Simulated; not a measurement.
## Sc_Hf in HfO2 (P2_1/c), charge +1

Aim: the structure, spin and electronic states of Sc_Hf in HfO2 (P2_1/c) with charge +1. The model is a cell of 96 host atoms with 1 Hf taken out and 1 Sc put in.

Program: an electronic-structure code. Level of theory: plane-wave PAW DFT, r2SCAN; relaxation and single points of a defect supercell at fixed charge in a uniform background. Results are calculated unless marked as measured.

## (1) Starting point

The cell holds 96 atoms: 31 Hf, 64 O and 1 Sc. Cell: a = 10.229 Å, b = 10.363 Å, c = 10.593 Å, α = 90.0°, β = 99.5°, γ = 90.0°. It derives from HfO2 (space group P2_1/c). Nearest the centre at fractional (0.638, 0.521, 0.604): Sc88 at 0.00 Å, O93 at 2.04 Å, O22 at 2.05 Å, O68 at 2.14 Å, O84 at 2.14 Å, O91 at 2.16 Å, O53 at 2.24 Å, O90 at 2.25 Å. The cell carries charge +1.

Screening for the image-charge correction: ε∞ = principal values (4.68, 5.06, 5.10), ε0 = principal values (15.30, 19.46, 21.76), computed on the host (DFPT, PBEsol, on the r2SCAN cell), and a cell off the functional's own equilibrium shifts the ionic part.

The cell's shortest repeat is 10.2 Å.

## (2) Relaxing the atoms, r2SCAN

Each atom starts 0.05 Å or so off its site in a random direction. Forces are taken at one point at (¼, ¼, ¼). The cell holds 1 electron fewer than the neutral one, with a uniform background that keeps it neutral on the whole.

qp1.relax/input.yaml

```yaml
crystal:
  lattice:
    - [5.11472524, 0.0, 0.00439096]
    - [0.0, 5.18131434, 0.0]
    - [-0.8752188, 0.0, 5.22383757]
  atoms:
    - { symbol: Hf, position: [0.27617734, 0.45817284, 0.70826142] }
    - { symbol: Hf, position: [0.72382266, 0.95817284, 0.79173858] }
    - { symbol: Hf, position: [0.72382266, 0.54182716, 0.29173858] }
    - { symbol: Hf, position: [0.27617734, 0.04182716, 0.20826142] }
    - { symbol: O, position: [0.44799697, 0.74237157, 0.97842192] }
    - { symbol: O, position: [0.55200303, 0.24237157, 0.52157808] }
    - { symbol: O, position: [0.55200303, 0.25762843, 0.02157808] }
    - { symbol: O, position: [0.44799697, 0.75762843, 0.47842192] }
    - { symbol: O, position: [0.06994267, 0.33347536, 0.34426322] }
    - { symbol: O, position: [0.93005733, 0.83347536, 0.15573678] }
    - { symbol: O, position: [0.93005733, 0.66652464, 0.65573678] }
    - { symbol: O, position: [0.06994267, 0.16652464, 0.84426322] }
  supercell: [2, 2, 2]
  defects: [{ substitution: { at: 87, symbol: Sc } }]
total_charge: 1
basis:
  ecutwfc: 500
  xc_grid: 2
hamiltonian:
  xc: r2scan
  pseudopotentials: { kind: paw, paw: { folder: soft_1 } }
kpoints:
  mp_grid: { grid: [1, 1, 1], shift: [0.25, 0.25, 0.25] }
scf:
  occupations: { method: fixed }
  max_iter: 80
output:
  forces: true
  charged_corrections:
    epsilon: [[5.04, 0.0, 0.14], [0.0, 5.06, 0.0], [0.14, 0.0, 4.74]]
    static_epsilon: [[21.35, 0.0, 1.58], [0.0, 19.46, 0.0], [1.58, 0.0, 15.71]]
relax:
  f_tol: 0.02
  max_steps: 80
  random_displacement: { amplitude: 0.05, seed: 2805 }
checkpoint:
  write: "../qp1.relax.run"
  compress: false
  write_wavefunctions: true
  write_every: 100000
```

Started as:

```
> dft run input.yaml --threads 32 --pin off --max-ram 56524MiB --backend cuda --events-out ev --progress --plain --runs-dir out --max-vram 78GiB
```

What it wrote:

```text
Engine: dft, aarch64-unknown-linux-gnu
[...]
Pseudopotential: Hf, paw, valence charge 26, recommended cutoff 500 eV (meta_gga), soft_1/Hf.paw
Pseudopotential: O, paw, valence charge 6, recommended cutoff 500 eV (meta_gga), soft_1/O.paw
Pseudopotential: Sc, paw, valence charge 11, recommended cutoff 500 eV (meta_gga), soft_1/Sc.paw
Functional definition: r2SCAN
[...]
Crystal: 96 atoms, lattice volume = 1107.655 Å³
Basis set: ecut = 500 eV, 28081 PW (Γ), exchange–correlation on 150×160×160 points (8 copies of the dense FFT grid, shifted against one another)
Bands: 720, of which v1, the nominal top of the filled ones, is band 600 counted from 1 (599 counted from 0)
[...]
k-points: 1
[...]
SCF 1 converged in 19 iterations: F = -526483.196558 eV  dr2 = 8.12e-7
[...]
relax step   1: F+E_penalty+E_count = -526483.19655754 eV  Δ(F+E_penalty+E_count) = +0.000e0 eV  max|allowed force component| = 1.674e0 eV/Å  Δτ_max = 0.0000 Å  (19 SCF iters, dr2 threshold 1.00e-5 eV [...]
[...]
SCF iter   1: F=—  HF=-526482.149773 eV  |F-HF|=—  |Δ(HF+E_count)|=         —  Δρ=1.87e-2  dr2=3.30e0  dr2_τ=1.88e1  ethr=2.76e-4  ⟨swp⟩=1.0  Hψ=2467  notcnv=0  defer=116
[...]
SCF iter   2: F=—  HF=-526484.959111 eV  |F-HF|=—  |Δ(HF+E_count)|=    2.81e0  Δρ=1.48e-2  dr2=3.51e0  dr2_τ=1.94e-1  ethr=2.75e-4  ⟨swp⟩=4.0  Hψ=1211  notcnv=0  defer=117
[...]
SCF 5 converged in 9 iterations: F = -526485.235847 eV  dr2 = 8.17e-7
[...]
SCF 6 converged in 10 iterations: F = -526485.236301 eV  dr2 = 9.58e-8
relax step   6: F+E_penalty+E_count = -526485.23630102 eV  Δ(F+E_penalty+E_count) = -4.541e-4 eV  max|allowed force component| = 1.460e-2 eV/Å  Δτ_max = 0.0088 Å  (10 SCF iters, accepted)
[...]
SCF 7 converged in 4 iterations: F = -526485.236301 eV  dr2 = 1.33e-8
[...]
SCF converged after 4 iterations
[...]
```

The job ended after 12 s (1 × NVIDIA GB200 with 32 threads of Arm Neoverse V2, shared host; peak memory 2.6 GiB; 35 s of CPU time).

The steps of the relaxation:

```csv
step,energy less that of the first step (eV),largest force component (eV/Å)
1,0.0000,1.6738
2,-1.3652,0.8779
3,-1.9898,0.2185
4,-2.0361,0.1150
5,-2.0393,0.0357
6,-2.0397,0.0146
```

The atoms that moved most (Å, from the sites as typed, ahead of the random displacement, the mean shift of all atoms taken out):

```csv
atom,dx,dy,dz,length
O84,-0.030,0.032,-0.018,0.047
O90,0.030,0.027,0.023,0.047
Hf87,-0.024,-0.037,-0.009,0.045
O53,0.030,-0.027,-0.006,0.040
O91,0.021,0.009,-0.030,0.038
O71,0.027,0.023,-0.007,0.036
O68,0.018,-0.019,0.023,0.035
O22,-0.005,-0.028,-0.016,0.033
```

The largest force component ends at 0.0146 eV/Å, within the tolerance of 0.02 eV/Å. The energy fell by 2.04 eV, counted from the randomly displaced start.

Neighbours of Sc88 at the end:

```csv
atom,distance (Å)
O22,2.061
O93,2.072
O68,2.164
O84,2.174
O91,2.203
O53,2.253
O90,2.311
Hf2,3.291
```

## (3) Single point

Defect states can disperse in a cell of this size, so the energy is taken again at a 2×2×2 shifted mesh, on the relaxed structure. This run also reports how far each state near the gap is spread.

The sampling is now a 2×2×2 shifted mesh.

qp1.point/input.yaml

```yaml
crystal:
  checkpoint: "../qp1.relax.run"
  host: checkpoint
total_charge: 1
basis:
  ecutwfc: 500
  xc_grid: 2
hamiltonian:
  xc: r2scan
  pseudopotentials: { kind: paw, paw: { folder: soft_1 } }
kpoints:
  mp_grid: { grid: [2, 2, 2], shift: [0.5, 0.5, 0.5] }
scf:
  occupations: { method: fermi_dirac, width: 0.01 }
  max_iter: 80
output:
  forces: true
  eigenvalues: true
  charged_corrections:
    epsilon: [[5.04, 0.0, 0.14], [0.0, 5.06, 0.0], [0.14, 0.0, 4.74]]
    static_epsilon: [[21.35, 0.0, 1.58], [0.0, 19.46, 0.0], [1.58, 0.0, 15.71]]
    defect_position: [0.638089, 0.520914, 0.604131]
  eigenstates: { localisation: true }
  populations: true
  band_densities: [{ bands: [v1, v1] }, { bands: [c1, c1] }]
  write_density: true
  write_potential: true
  volumetric_format: npy
checkpoint:
  read: "../qp1.relax.run"
  write: "../qp1.point.run"
  compress: false
  write_wavefunctions: false
  write_every: 100000
```

What it wrote:

```text
crystal.checkpoint: the structure is that of <dir>, a `relax` run, at its step 6: its result, under r2scan at a charge of 1 e; 96 atoms read, 0 with a starting moment; crystal.structure_sha256 for thi [...]
[...]
Crystal: 96 atoms, lattice volume = 1107.655 Å³
Basis set: ecut = 500 eV, 28081 PW (Γ), exchange–correlation on 150×160×160 points (8 copies of the dense FFT grid, shifted against one another)
Bands: 720, of which v1, the nominal top of the filled ones, is band 600 counted from 1 (599 counted from 0)
[...]
SCF iter   2: F=—  HF=-526485.235468 eV  |F-HF|=—  |Δ(HF+E_count)|=   5.54e-3  Δρ=3.06e-4  dr2=1.04e-3  dr2_τ=2.21e-4  ethr=1.04e-6  ⟨swp⟩=2.0  Hψ=3258  notcnv=0
[...]
SCF iter   5: F=—  HF=-526485.228724 eV  |F-HF|=—  |Δ(HF+E_count)|=   8.28e-5  Δρ=1.42e-4  dr2=2.64e-4  dr2_τ=6.81e-6  ethr=4.26e-8  ⟨swp⟩=2.0  Hψ=4229  notcnv=0
SCF iter   6: F=—  HF=-526485.228712 eV  |F-HF|=—  |Δ(HF+E_count)|=   1.15e-5  Δρ=7.45e-5  dr2=7.16e-5  dr2_τ=2.18e-6  ethr=2.20e-8  ⟨swp⟩=2.0  Hψ=5184  notcnv=0
[...]
SCF 1 converged in 14 iterations: F = -526485.235112 eV  dr2 = 6.89e-8
[...]
SCF converged after 14 iterations
[...]
--- Löwdin populations: 96 sites ---
[...]
spilling = 0.002668 (of n_electrons = 1200.000000)
--- Band densities, each state counted as filled ---
[...]
```

It took 8 s on 1 × NVIDIA GB200 with 32 threads; peak memory 3.8 GiB.

Under r2SCAN at a 2×2×2 shifted mesh the largest force component on this structure is 0.04 eV/Å.

States next to the filling edge at the first k-point, on the run's own zero (eigenstates.tsv). The participation number counts the atoms that a state is spread over, of 96; bands count from 0.

```csv
spin,band,energy (eV),occupation,participation,largest share on,share
both,595,11.950,2.00,47.1,O93,0.06
both,596,11.957,2.00,44.8,O93,0.05
both,597,12.047,2.00,56.4,O22,0.04
both,598,12.068,2.00,42.3,O93,0.05
both,599,12.264,1.82,34.3,O94,0.04
both,600,12.303,0.33,35.9,O93,0.05
both,601,17.235,0.00,62.5,Hf4,0.03
both,602,17.279,0.00,65.0,Sc88,0.03
both,603,17.396,0.00,68.7,Sc88,0.03
both,604,17.551,0.00,63.6,Sc88,0.04
both,605,17.572,0.00,67.4,Sc88,0.03
```

From the caveats of place-levels on the r2SCAN run of this state at a 2×2×2 shifted mesh, each cut to its opening words:

- charge +1: it parts from the run at its places by a charge that spreads by about 5 Å along one vector (1.8 Å or more is wide), by its potential at epsilon [[5.04, 0, [...]

## (4) Outcome

```json
{"charge": "+1", "total moment": "none, the run has no spin polarisation", "energy over the lowest state of this charge, uncorrected": "0.09 eV", "energy gained in the first finished relaxation of this state as set up": "2.04 eV, from the randomly displaced start", "largest displacement from the ideal sites": "0.05 Å", "neighbours of Sc88": "O 2.06, O 2.07, O 2.16, O 2.17, O 2.20, O 2.25, O 2.31 Å", "move of Sc88 off its site": "0.03 Å", "states at the filling edge": "filled in part"}
```

**Reading.** At charge +1 the cell relaxes by 2.04 eV from its start (a figure that depends in part on that start) in its first finished relaxation; after the last one (r2SCAN) atoms stand up to 0.05 Å from the ideal sites. place-levels (r2SCAN) holds charge +1 at 2 μB (lowest) and 0 μB (0.09 eV over the lowest), and puts (+1/0) at -0.03 eV (with band filling) above the valence top, with a gap of 4.60 eV. Another run of this charge, with another spin or start, lies 0.09 eV lower under r2SCAN at a 2×2×2 shifted mesh, a margin that sampling or further relaxation can turn. The energy fell by 2.040 eV from the randomly displaced start; against the sites as typed, O84 ends farthest off, by 0.05 Å, once the mean shift is taken out. Under r2SCAN at a 2×2×2 shifted mesh, some levels at the filling edge are filled in part, under a smearing of 0.01 eV. Limits: r2SCAN makes the gap too small and tends to spread out bound carriers; spin–orbit coupling, which can matter with heavy atoms, is left out.

[Logs are printed without paths, hosts, clocks, repeated set-up lines and the standing remarks that a program may print on its own settings, such as how far it seeks lower states.]

[Hosts, paths, dates, database ids (printed as entryN), source tags and the programs' standing remarks are cut or masked in the printed files.]

[A defect's name tells the site on which it was built; relaxed atoms can leave that site.]

[For some hosts the program warned that the k-mesh of the response run may be too coarse for force constants and the static dielectric constant; such warnings are not shown here.]
